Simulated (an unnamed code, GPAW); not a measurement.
# Dielectric function and optical constants of RbS3I (model structure), part 2 of 2

Aim: the dielectric function of RbS3I (model structure), and the optical constants that follow from it. The structure is a model built here, which may or may not match a known phase. It was built so: All K replaced by Rb and O replaced by S in the R3m structure of KIO3. The cell is first relaxed with the unnamed code.

GPAW 26.7.0; DFT, PBE, plane-wave PAW (GPAW data sets), scalar-relativistic, RPA, optical limit.

So far: The structure; Relaxation.

## (3) Ground state

First the ground state: is it a metal or has it a gap?

This step: DFT, PBE, plane-wave PAW (GPAW data sets), scalar-relativistic, ground state (GPAW 26.7.0).

Contents of gs.py:

```python
from ase import Atoms
from ase.dft.bandgap import bandgap
from gpaw import GPAW, PW, FermiDirac

atoms = Atoms(['I', 'Rb', 'S', 'S', 'S'],
              cell=[[3.620273025166, 2.090165605620, 3.770849145800],
                    [-3.620273025166, 2.090165605620, 3.770849145800],
                    [0.000000000000, -4.180331211239, 3.770849145800]],
              scaled_positions=[[0.482853430900, 0.482853430900, 0.482853430900],
                                [0.003569541100, 0.003569541100, 0.003569541100],
                                [0.058937578800, 0.579769724600, 0.579769724600],
                                [0.579769724600, 0.579769724600, 0.058937578800],
                                [0.579769724600, 0.058937578800, 0.579769724600]],
              pbc=[True, True, True])
atoms.calc = GPAW(mode=PW(500), xc='PBE', kpts={'size': (4, 4, 4), 'gamma': True},
                  occupations=FermiDirac(0.05), maxiter=150, txt='gs.txt')
print('energy (eV)', atoms.get_potential_energy())
print('Fermi level (eV)', atoms.calc.get_fermi_level())
print('valence electrons', atoms.calc.get_number_of_electrons())
print('gap (eV)', bandgap(atoms.calc, output=None)[0])
print('direct gap (eV)', bandgap(atoms.calc, direct=True, output=None)[0])
atoms.calc.write('gs.gpw')
```

Command:

```
OMP_NUM_THREADS=1 python gs.py
```

Numbers of over 12 decimals in the logs are rounded to 6 here.

The program printed:

```text
__  _  _
 | _ |_)|_||  |
 |__||  | ||/\| - 26.7.0

Versions:
  Python: 3.12.14
  ASE:    3.29.0
  Numpy:  2.5.5
  Scipy:  1.18.1
  Libxc:  7.0.0

Input parameters:
  mode=PW(ecut=500.0),
  kpts=MonkhorstPack(size=(4, 4, 4), gamma=True),
  maxiter=150,
  occupations=Occupations(name='fermi-dirac', width=0.05, fixmagmom=False),
  xc=XC(name='PBE')

Diagonalizing LCAO Hamiltonian
Converting LCAO to pw mode

            IS

       S        S

            Rb

Atoms  # Å, Bohr magnetons
|   | symbol |         x |         y |        z |    initial magnetic moments |
| 0 |      I | -0.000000 |  0.000000 | 5.462302 | ( 0.0000,  0.0000,  0.0000) |
| 1 |     Rb | -0.000000 |  0.000000 | 0.040381 | ( 0.0000,  0.0000,  0.0000) |
| 2 |      S | -1.885555 | -1.088625 | 4.594693 | ( 0.0000,  0.0000,  0.0000) |
| 3 |      S |  0.000000 |  2.177251 | 4.594693 | ( 0.0000,  0.0000,  0.0000) |
| 4 |      S |  1.885555 | -1.088625 | 4.594693 | ( 0.0000,  0.0000,  0.0000) |

Unit cell  # Å
| periodic |         x |         y |        z |  lengths |    angles |
|      yes |  3.620273 |  2.090166 | 3.770849 | 5.629784 | 80.040324 |
|      yes | -3.620273 |  2.090166 | 3.770849 | 5.629784 | 80.040324 |
|      yes |  0.000000 | -4.180331 | 3.770849 | 5.629784 | 80.040324 |

Number of symmetries: 6
Symmetry operations  # r_c * U_cc + t_c -> r_c
|   | kind |            matrix            |
| 0 |  E   |  1, 0, 0,  0, 1, 0,  0, 0, 1 |
| 1 |  σ   |  1, 0, 0,  0, 0, 1,  0, 1, 0 |
| 2 |  σ   |  0, 1, 0,  1, 0, 0,  0, 0, 1 |
| 3 |  C3  |  0, 1, 0,  0, 0, 1,  1, 0, 0 |
| 4 |  C3  |  0, 0, 1,  1, 0, 0,  0, 1, 0 |
| 5 |  σ   |  0, 0, 1,  0, 1, 0,  1, 0, 0 |

BZ-sampling:
  Number of BZ points: 64
  Number of IBZ points: 13

  Monkhorst-Pack size: [4, 4, 4]
  Monkhorst-Pack shift: [0.125, 0.125, 0.125]

K-points  # in reciprocal-cell coordinates
|     |                                coordinates |     weight |
|   0 | (  0.00000000,   0.00000000,   0.00000000) | 0.01562500 |
|   1 | (  0.25000000,   0.00000000,  -0.25000000) | 0.09375000 |
|   2 | (  0.25000000,   0.00000000,   0.00000000) | 0.09375000 |
|   3 | (  0.25000000,   0.25000000,  -0.25000000) | 0.09375000 |
|   4 | (  0.25000000,   0.25000000,   0.00000000) | 0.09375000 |
|   5 | (  0.25000000,   0.25000000,   0.25000000) | 0.03125000 |
|   6 | (  0.50000000,   0.00000000,   0.00000000) | 0.04687500 |
|   7 | (  0.50000000,   0.25000000,  -0.25000000) | 0.09375000 |
|   8 | (  0.50000000,   0.25000000,   0.00000000) | 0.18750000 |
|   9 | (  0.50000000,   0.25000000,   0.25000000) | 0.09375000 |
| ... |                                            |            |
|  12 | (  0.50000000,   0.50000000,   0.50000000) | 0.01562500 |

Plane wave coefficients: 4352
Cutoff: 500.0 eV

Spin-components: 1 (collinear spins)
Bands:           21
Projectors:      25
Spin-degeneracy: 2
Datatype:        complex128

Parallelization:
  kpt:    1
  domain: 1
  band:   1

Density:
  Valence electrons: 34.0
  Components: 1
  Grid points: [30 30 30]
  Charge: 0.0  # |e|

Potential:
  Grid points: [30 30 30]

species:
  I:
    name:    Iodine
    id:
    Z:       53.0
    valence: 7
    core:    46
    charge:  0.0  # [|e|]
    compensation charges:
      type: gauss
      rc: 0.37  # [Å]
      lmax: 2
    cutoffs:
      filter: 2.06  # [Å]
      core: 2.90  # [Å]
    projectors
    | kind |    occ | energy [eV] | rcut [Å] |
    |   5s |  2.000 |     -17.382 |    1.164 |
    |   5p |  5.000 |      -7.088 |    1.164 |
    |    s |        |       9.829 |    1.164 |
    |    p |        |      20.123 |    1.164 |
    |    d |        |       0.000 |    1.164 |

    Using partial waves for I as LCAO basis

  Rb:
    name:    Rubidium
    id:
    Z:       37.0
    valence: 9
    core:    28
    charge:  0.0  # [|e|]
    compensation charges:
      type: gauss
      rc: 0.38  # [Å]
      lmax: 2
    cutoffs:
      filter: 2.43  # [Å]
      core: 1.99  # [Å]
    projectors
    | kind |    occ | energy [eV] | rcut [Å] |
    |   4s |  2.000 |     -31.879 |    1.376 |
    |   5s |  1.000 |      -2.231 |    1.376 |
    |   4p |  6.000 |     -15.966 |    1.270 |
    |    p |        |      11.245 |    1.270 |
    |    d |        |       0.000 |    1.217 |

    Using partial waves for Rb as LCAO basis

  S:
    name:    Sulfur
    id:
    Z:       16.0
    valence: 6
    core:    10
    charge:  0.0  # [|e|]
    compensation charges:
      type: gauss
      rc: 0.24  # [Å]
      lmax: 2
    cutoffs:
      filter: 1.77  # [Å]
      core: 1.66  # [Å]
    projectors
    | kind |    occ | energy [eV] | rcut [Å] |
    |   3s |  2.000 |     -17.254 |    0.974 |
    |   3p |  4.000 |      -7.008 |    0.979 |
    |    s |        |       9.957 |    0.974 |
    |    p |        |      20.203 |    0.979 |
    |    d |        |       0.000 |    0.900 |

    Using partial waves for S as LCAO basis

Reference energy: -307217.007782  # eV

eigensolver:
  PPCG
  Converge bands: occupied
  niter=2

density mixing:
  MSR1-Mixer
  Pratt-step length: 0.05
  Maximum mixing coefficient: 0.75
  Old densities: 10
  SVD Regularization: 0.005
  Good broyden scale: 1.0
  Trust region scale: 1.0
  Backstep threshold: 4.0
  History deletion threshold: 6.0
  Fourier metric: weight=20.0, sigma=0.015

occupation numbers:
  Fermi-Dirac:
    width: 0.0500  # eV

poisson solver:
  ecut: 4000.0  # eV

xc functional:
  name: PBE with 2 nearest neighbor stencil

convergence criteria:
- Maximum [total energy] change in last 3 cyles: 0.0005 eV / valence electron
- Maximum integral of absolute [dens]ity change: 0.0001 electrons / valence electron
- Maximum integral of absolute [eigenst]ate change: 4e-08 eV^2 / valence electron
maximum number of iterations: 150

SCF iterations
|iter     |      energy | eigst |  dens |
|iter:   1||  -16.756733 | -0.35 |       |
|iter:   2||  -16.144831 | -1.91 | -0.93 |
|iter:   3||  -14.416902 | -1.39 | -0.98 |
|iter:   4||  -14.401382 | -2.75 | -1.54 |
|iter:   5||  -14.401919c| -3.80 | -1.91 |
|iter:   6||  -14.402225c| -4.89 | -2.63 |
|iter:   7||  -14.402241c| -6.11 | -3.35 |
|iter:   8||  -14.402244c| -7.08 | -3.90 |
|iter:   9||  -14.402244c| -8.09c| -4.41c|

Converged in 9 steps
Energy contributions relative to reference atoms: (reference = -307217.007782)

Energy contributions:
  Kinetic:          12.569402
  Coulomb:         -10.546744
  Zero:              0.236818
  External:          0.000000
  Xc:              -16.661527
  Entropy:          -0.000386
  Spinorbit:         0.000000
  ----------------------------
  Free energy:     -14.402437
  Extrapolated:    -14.402244

dipole moment: (0.000000, -0.000000, -63.626657)  # |e|*Ang

Fermi level: 2.203
Eigenvalues  # (at kpt = [0.000, 0.000, 0.000])
| band index |      eig [eV] | occ [0-2] |
|          0 |       -23.633 |     2.000 |
|        ... |               |           |
|          9 |        -3.333 |     2.000 |
|         10 |        -3.157 |     2.000 |
|         11 |         0.725 |     2.000 |
|         12 |         0.725 |     2.000 |
|         13 |         0.974 |     2.000 |
|         14 |         1.276 |     2.000 |
|         15 |         1.276 |     2.000 |
|         16 |         1.761 |     2.000 |
|         17 |         3.137 |     0.000 |
|         18 |         4.982 |     0.000 |
|         19 |         4.982 |     0.000 |
|         20 |         5.821 |     0.000 |

Gap: 0.405 eV
Transition (v -> c):
  (s=0, k=12, n=16, [0.50, 0.50, 0.50]) -> (s=0, k=12, n=17, [0.50, 0.50, 0.50])
No difference between direct/indirect transitions

--- standard output ---
energy (eV) -14.402244
Fermi level (eV) 2.203169
valence electrons 34.0
gap (eV) 0.405414
direct gap (eV) 0.405414
```

This step gave:

```
energy                 : -14.40 eV
Fermi energy           : 2.203 eV
gap on the k-mesh      : 0.4054 eV
direct gap on the mesh : 0.4054 eV
electrons              : 34
```

There is a gap, 0.41 eV on this mesh (points off the mesh can give less), so no carriers' term is needed.

## (4) Bands for the response

The response needs many more empty bands than the density does.

This step: DFT, PBE, plane-wave PAW (GPAW data sets), scalar-relativistic, bands at fixed density (GPAW 26.7.0).

Contents of nscf.py:

```python
from ase.dft.bandgap import bandgap
from gpaw import GPAW, FermiDirac

calc = GPAW('gs.gpw').fixed_density(kpts={'size': (6, 6, 6), 'gamma': True}, nbands=78, convergence={'bands': 72},
                                    occupations=FermiDirac(0.001), txt='nscf.txt')
print('gap (eV)', bandgap(calc, output=None)[0])
print('direct gap (eV)', bandgap(calc, direct=True, output=None)[0])
print('top band over the Fermi level (eV)', min(calc.get_eigenvalues(kpt=k)[71] for k in range(len(calc.get_ibz_k_points()))) - calc.get_fermi_level())
calc.write('full.gpw', mode='all')
```

Command:

```
OMP_NUM_THREADS=1 python nscf.py
```

The program printed:

```text
Diagonalizing LCAO Hamiltonian
Converting LCAO to pw mode
convergence criteria:
- Maximum integral of absolute [eigenst]ate change: 4e-08 eV^2 / valence electron
maximum number of iterations: 150

SCF iterations
|iter     |      energy | eigst |  dens |
|iter:   1||             | +3.68 |       |
|iter:   2||             | +2.43 |       |
|iter:   3||             | +1.44 |       |
|iter:   4||             | +0.50 |       |
|iter:   5||             | -0.20 |       |
|iter:   6||             | -0.79 |       |
|iter:   7||             | -1.38 |       |
|iter:   8||             | -1.88 |       |
|iter:   9||             | -2.42 |       |
|iter:  10||             | -2.95 |       |
|iter:  11||             | -3.51 |       |
|iter:  12||             | -4.05 |       |
|iter:  13||             | -4.62 |       |
|iter:  14||             | -5.15 |       |
|iter:  15||             | -5.72 |       |
|iter:  16||             | -6.24 |       |
|iter:  17||             | -6.77 |       |
|iter:  18||             | -7.14 |       |
|iter:  19||             | -7.39 |       |
|iter:  20||             | -7.72c|       |
SCF steps: 20
  __  _  _
 | _ |_)|_||  |
 |__||  | ||/\| - 26.7.0

Versions:
  Python: 3.12.14
  ASE:    3.29.0
  Numpy:  2.5.5
  Scipy:  1.18.1
  Libxc:  7.0.0

Input parameters:
  mode=PW(ecut=500.0),
  convergence={'bands': 72},
  gpts=array([30, 30, 30]),
  kpts=MonkhorstPack(size=(6, 6, 6), gamma=True),
  maxiter=150,
  nbands=78,
  occupations=Occupations(name='fermi-dirac', width=0.001, fixmagmom=False),
  parallel={},
  xc=XC(name='PBE')

--- standard output ---
gap (eV) 0.405414
direct gap (eV) 0.405414
top band over the Fermi level (eV) 23.170338
```

## (5) Dielectric function, RPA

Local fields let the induced charge screen the field inside the cell, which as a rule lowers ε, most along directions where the density is uneven.

This step: DFT, PBE, plane-wave PAW (GPAW data sets), scalar-relativistic, RPA, optical limit (GPAW 26.7.0).

Contents of df.py:

```python
from gpaw.response.df import DielectricFunction

df = DielectricFunction('full.gpw', frequencies={'type': 'nonlinear', 'domega0': 0.03, 'omega2': 8},
                        ecut=60,
                        eta=0.15,
                        nbands=72,
                        txt='df.txt')
for direction in ['x', 'z']:
    df.get_dielectric_function(xc='RPA', direction=direction, filename=f'df_{direction}.csv')
```

Command:

```
OMP_NUM_THREADS=1 python df.py
```

The program printed:

```text
Using integrator: PointIntegrator
NonLinearFrequencyDescriptor(from 0.000 to 50.231 eV, 466 points)
Nonperiodic BCs:  [False False False]
Using integrator: PointIntegrator
NonLinearFrequencyDescriptor(from 0.000 to 50.231 eV, 466 points)
Nonperiodic BCs:  [False False False]

Calculating chi0 body with:
    Ground state adapter containing:
    Number of spins: 1
    Number of kpoints: 216
    Number of irreducible kpoints: 32
    Number of completely occupied states: 17
    Number of partially occupied states: 17

    Linear response parametrization:
    q_c: [0.0, 0.0, 0.0]
    Number of frequency points: 466
    Planewave cutoff: 60.0
    Number of bands: 72
    Number of planewaves: 191
    Broadening (eta): 0.15

Integrating chi0 body.

Symmetries of q_c:
    Direct symmetries (Uq -> q): 6
    Indirect symmetries (TUq -> q): 6
In total 12 allowed symmetries.

32 groups of equivalent kpoints. 85.185185% reduction.

Integral kind: spectral function

Calculating chi0 optical extensions with:
    Ground state adapter containing:
    Number of spins: 1
    Number of kpoints: 216
    Number of irreducible kpoints: 32
    Number of completely occupied states: 17
    Number of partially occupied states: 17

    Linear response parametrization:
    Number of frequency points: 466
    Planewave cutoff: 60.0
    Number of bands: 72
    Number of planewaves: 191
    Broadening (eta): 0.15
Integrating chi0 head and wings.

Symmetries of q_c:
    Direct symmetries (Uq -> q): 6
    Indirect symmetries (TUq -> q): 6
In total 12 allowed symmetries.

32 groups of equivalent kpoints. 85.185185% reduction.

Integral kind: spectral function wings
```

Numbers from this step:

```
electronic dielectric constant ε∞, mean over x, y and z (by symmetry where fewer were run) : 6.938
```

Some rows of df_x.csv (energy; Re and Im without local fields; Re and Im with them):

```text
0.000000, 10.822558, 0.000000, 8.245171, -0.000000
0.555532, 11.866288, 1.721015, 9.018902, 1.305473
1.143969, 12.123861, 4.579505, 9.074975, 3.204120
1.768324, 9.296937, 8.431652, 7.148621, 5.881162
2.431988, 4.402099, 9.449943, 3.769709, 6.556682
3.138794, 0.818485, 6.315502, 1.033539, 4.600739
3.893091, 0.384758, 3.272645, 1.064675, 2.201143
4.699832, 1.863476, 1.239365, 1.950482, 1.775516
5.564682, 4.503179, 2.437267, 2.909793, 1.508281
6.494155, 4.393095, 5.128856, 3.311340, 2.446444
7.495775, -0.613923, 5.420250, 1.291413, 3.838447
8.578281, -0.895105, 3.435680, 0.886448, 2.752006
9.751884, -0.584799, 1.864936, -0.001358, 2.370200
11.028587, -0.167422, 1.243164, -0.106367, 1.546553
12.422601, -0.026155, 1.250148, 0.271224, 0.966118
13.950874, 0.143361, 0.805329, 0.452297, 0.866480
15.633783, 0.673195, 0.757649, 0.525320, 0.805400
17.496047, 0.397856, 1.103846, 0.486490, 0.638749
19.567954, -0.022410, 0.578850, 0.575951, 0.545511
```

Sum at mesh points, not converged in k; values under the direct gap are tails of Lorentzian lines. Im ε against photon energy; read off at these points:

```csv
photon energy (eV),E ∥ x,E ∥ z
0.00,0,0
0.50,0.965,0.103
1.00,2.20,0.723
1.50,4.05,1.43
2.00,6.01,2.21
2.39,6.56,2.85
2.50,6.48,2.89
3.00,5.14,2.16
3.50,3.15,1.48
4.00,2.04,0.722
4.50,1.71,0.521
5.00,1.59,0.528
5.50,1.34,1.10
6.00,1.98,1.86
6.50,2.46,1.56
7.00,4.11,2.61
7.10,4.21,2.84
7.38,4.00,3.28
7.50,3.84,3.06
8.00,3.06,2.27
8.50,2.72,1.72
9.00,2.79,1.36
9.50,2.63,1.87
10.00,2.11,1.89
10.50,1.98,1.95
11.00,1.56,1.88
11.50,1.31,1.69
12.00,1.03,1.35
12.50,0.981,1.30
13.00,0.927,1.29
13.50,0.876,1.20
14.00,0.872,1.24
14.50,0.788,1.31
15.00,0.820,1.26
15.50,0.795,1.11
16.00,0.771,1.06
16.50,0.765,0.850
17.00,0.740,0.813
17.50,0.639,0.691
18.00,0.623,0.687
18.50,0.590,0.725
19.00,0.543,0.672
19.50,0.544,0.678
20.00,0.582,0.709
20.50,0.536,0.687
21.00,0.484,0.604
21.50,0.439,0.505
```

The reflectivity at normal incidence has structure finer than the step of the table below, so its rows give means over 1 eV, whole bins alone (the curve runs from 0 to 21.9 eV). Peaks (eV: height): E ∥ x 2.7: 28.8, 7.7: 21.8, 9.4: 22.0; E ∥ z 1.7: 15.9, 5.8: 11.5, 7.4: 17.2, 9.8: 11.6, 11.5: 11.8, 16.0: 10.1.

Sum at mesh points, not converged in k. Table of reflectivity at normal incidence by photon energy; means over each step:

```csv
photon energy (eV),E ∥ x (%),E ∥ z (%)
1,25.6,14.3
2,27.6,15.3
3,26.3,11.5
4,12.7,4.78
5,8.20,7.37
6,11.7,10.5
7,19.2,14.1
8,19.6,12.8
9,19.0,7.69
10,20.5,10.5
11,20.2,11.4
12,15.5,9.19
13,10.3,7.69
14,8.05,7.32
15,6.65,9.07
16,6.46,8.99
17,6.58,6.81
18,5.54,4.72
19,4.62,4.54
20,4.49,4.71
21,4.47,5.02
```

Sum at mesh points, not converged in k; values under the direct gap are tails of Lorentzian lines. Table of Im ε, E ∥ x by photon energy; read off at these points:

```csv
photon energy (eV),without local fields,with local fields
0.0,0,0
1.0,3.07,2.20
2.0,8.47,6.01
2.4,9.48,6.56
3.0,7.03,5.14
4.0,2.95,2.04
5.0,1.22,1.59
6.0,3.78,1.98
7.0,7.27,4.11
8.0,4.22,3.06
9.0,2.68,2.79
10.0,1.78,2.11
11.0,1.24,1.56
12.0,1.23,1.03
13.0,0.983,0.927
14.0,0.792,0.872
15.0,0.676,0.820
16.0,0.929,0.771
17.0,0.987,0.740
18.0,0.999,0.623
19.0,0.760,0.543
20.0,0.440,0.582
21.0,0.340,0.484
```

The loss function −Im 1/ε at q → 0 has structure finer than the step of the table below, so its rows give means over 0.5 eV, whole bins alone (the curve runs from 0 to 21.9 eV). Peaks (eV: height): E ∥ x 3.81: 0.369, 12.10: 1.02, 17.28: 1.04, 20.69: 0.999; E ∥ z 3.64: 0.294, 8.70: 0.405, 17.28: 0.942, 21.08: 0.985.

Sum at mesh points, not converged in k; values under the direct gap are tails of Lorentzian lines. Table of loss function −Im 1/ε at q → 0 by energy loss; means over each step:

```csv
energy loss (eV),E ∥ x,E ∥ z
0.5,0.0138,0.00556
1.0,0.0319,0.0270
1.5,0.0572,0.0651
2.0,0.0860,0.106
2.5,0.122,0.164
3.0,0.186,0.266
3.5,0.301,0.283
4.0,0.358,0.183
4.5,0.278,0.0921
5.0,0.252,0.0613
5.5,0.155,0.0909
6.0,0.149,0.149
6.5,0.146,0.144
7.0,0.167,0.156
7.5,0.235,0.254
8.0,0.306,0.354
8.5,0.333,0.397
9.0,0.335,0.336
9.5,0.376,0.277
10.0,0.467,0.363
10.5,0.510,0.367
11.0,0.629,0.425
11.5,0.759,0.510
12.0,0.951,0.591
12.5,0.953,0.545
13.0,0.970,0.549
13.5,0.954,0.581
14.0,0.920,0.539
14.5,0.937,0.574
15.0,0.885,0.650
15.5,0.882,0.728
16.0,0.908,0.828
16.5,0.910,0.903
17.0,0.983,0.907
17.5,0.999,0.907
18.0,0.992,0.799
18.5,0.973,0.794
19.0,0.946,0.809
19.5,0.878,0.774
20.0,0.907,0.799
20.5,0.985,0.885
21.0,0.982,0.964
21.5,0.938,0.896
```

At chosen wavelengths:

```csv
wavelength (nm),n x,k x,R (%) x,1/α x,n z,k z,R (%) z,1/α z
800,2.87,0.740,26.0,86 nm,2.21,0.345,15.2,184 nm
633,2.68,1.108,27.4,45 nm,2.09,0.519,14.8,97 nm
532,2.47,1.315,28.3,32 nm,2.02,0.678,15.6,62 nm
450,2.00,1.455,28.0,25 nm,1.71,0.810,14.5,44 nm
405,1.75,1.394,26.4,23 nm,1.46,0.668,10.1,48 nm
365,1.43,1.260,23.6,23 nm,1.45,0.556,8.1,52 nm
248,1.45,0.548,8.0,36 nm,1.73,0.152,7.5,130 nm
```

Below the direct gap, k and the depth come from the tails of the Lorentzian lines, not from transitions.

Rows near the edge hang on the gap, which this functional as a rule makes too small, and phonon-assisted absorption is left out.

## (6) Summary of results

```yaml
electronic_dielectric_constant_eps_infinity_mean_over_x_y_and_z_by_symmetry_where_fewer_were_run_rpa: 6.94
```

At this level (PBE, RPA) RbS3I has a mean ε∞ = 6.94 and n = 2.92 at 1550 nm (E ∥ x). The cell grew by 1.7 % in volume. On the mesh the gap is 0.41 eV and the least direct gap 0.41 eV. Local fields change the static value along x from 10.82 to 8.25 (-24 %). The static values by axis are 8.25 (x), 4.32 (z). Excitons and phonon-assisted transitions are missing; PBE gaps are as a rule too small, which pulls the onset down and ε∞ up. Spin-orbit coupling is left out although heavy atoms are present. The sum runs over mesh points 0.19 Å⁻¹ apart with no interpolation, so peaks are partly noise of the mesh; over so small a direct gap single mesh points weigh heavily, so ε∞, n and their changes from run to run can be far off.

[Machine, clock and banner lines and Python warnings are left out of the logs.]

[Logs are printed without paths, hosts, clocks, repeated set-up lines and the standing remarks that a program may print on its own settings, such as how far it seeks lower states.]

[Hosts, paths, dates, database ids (printed as entryN), source tags and the programs' standing remarks are cut or masked in the printed files.]
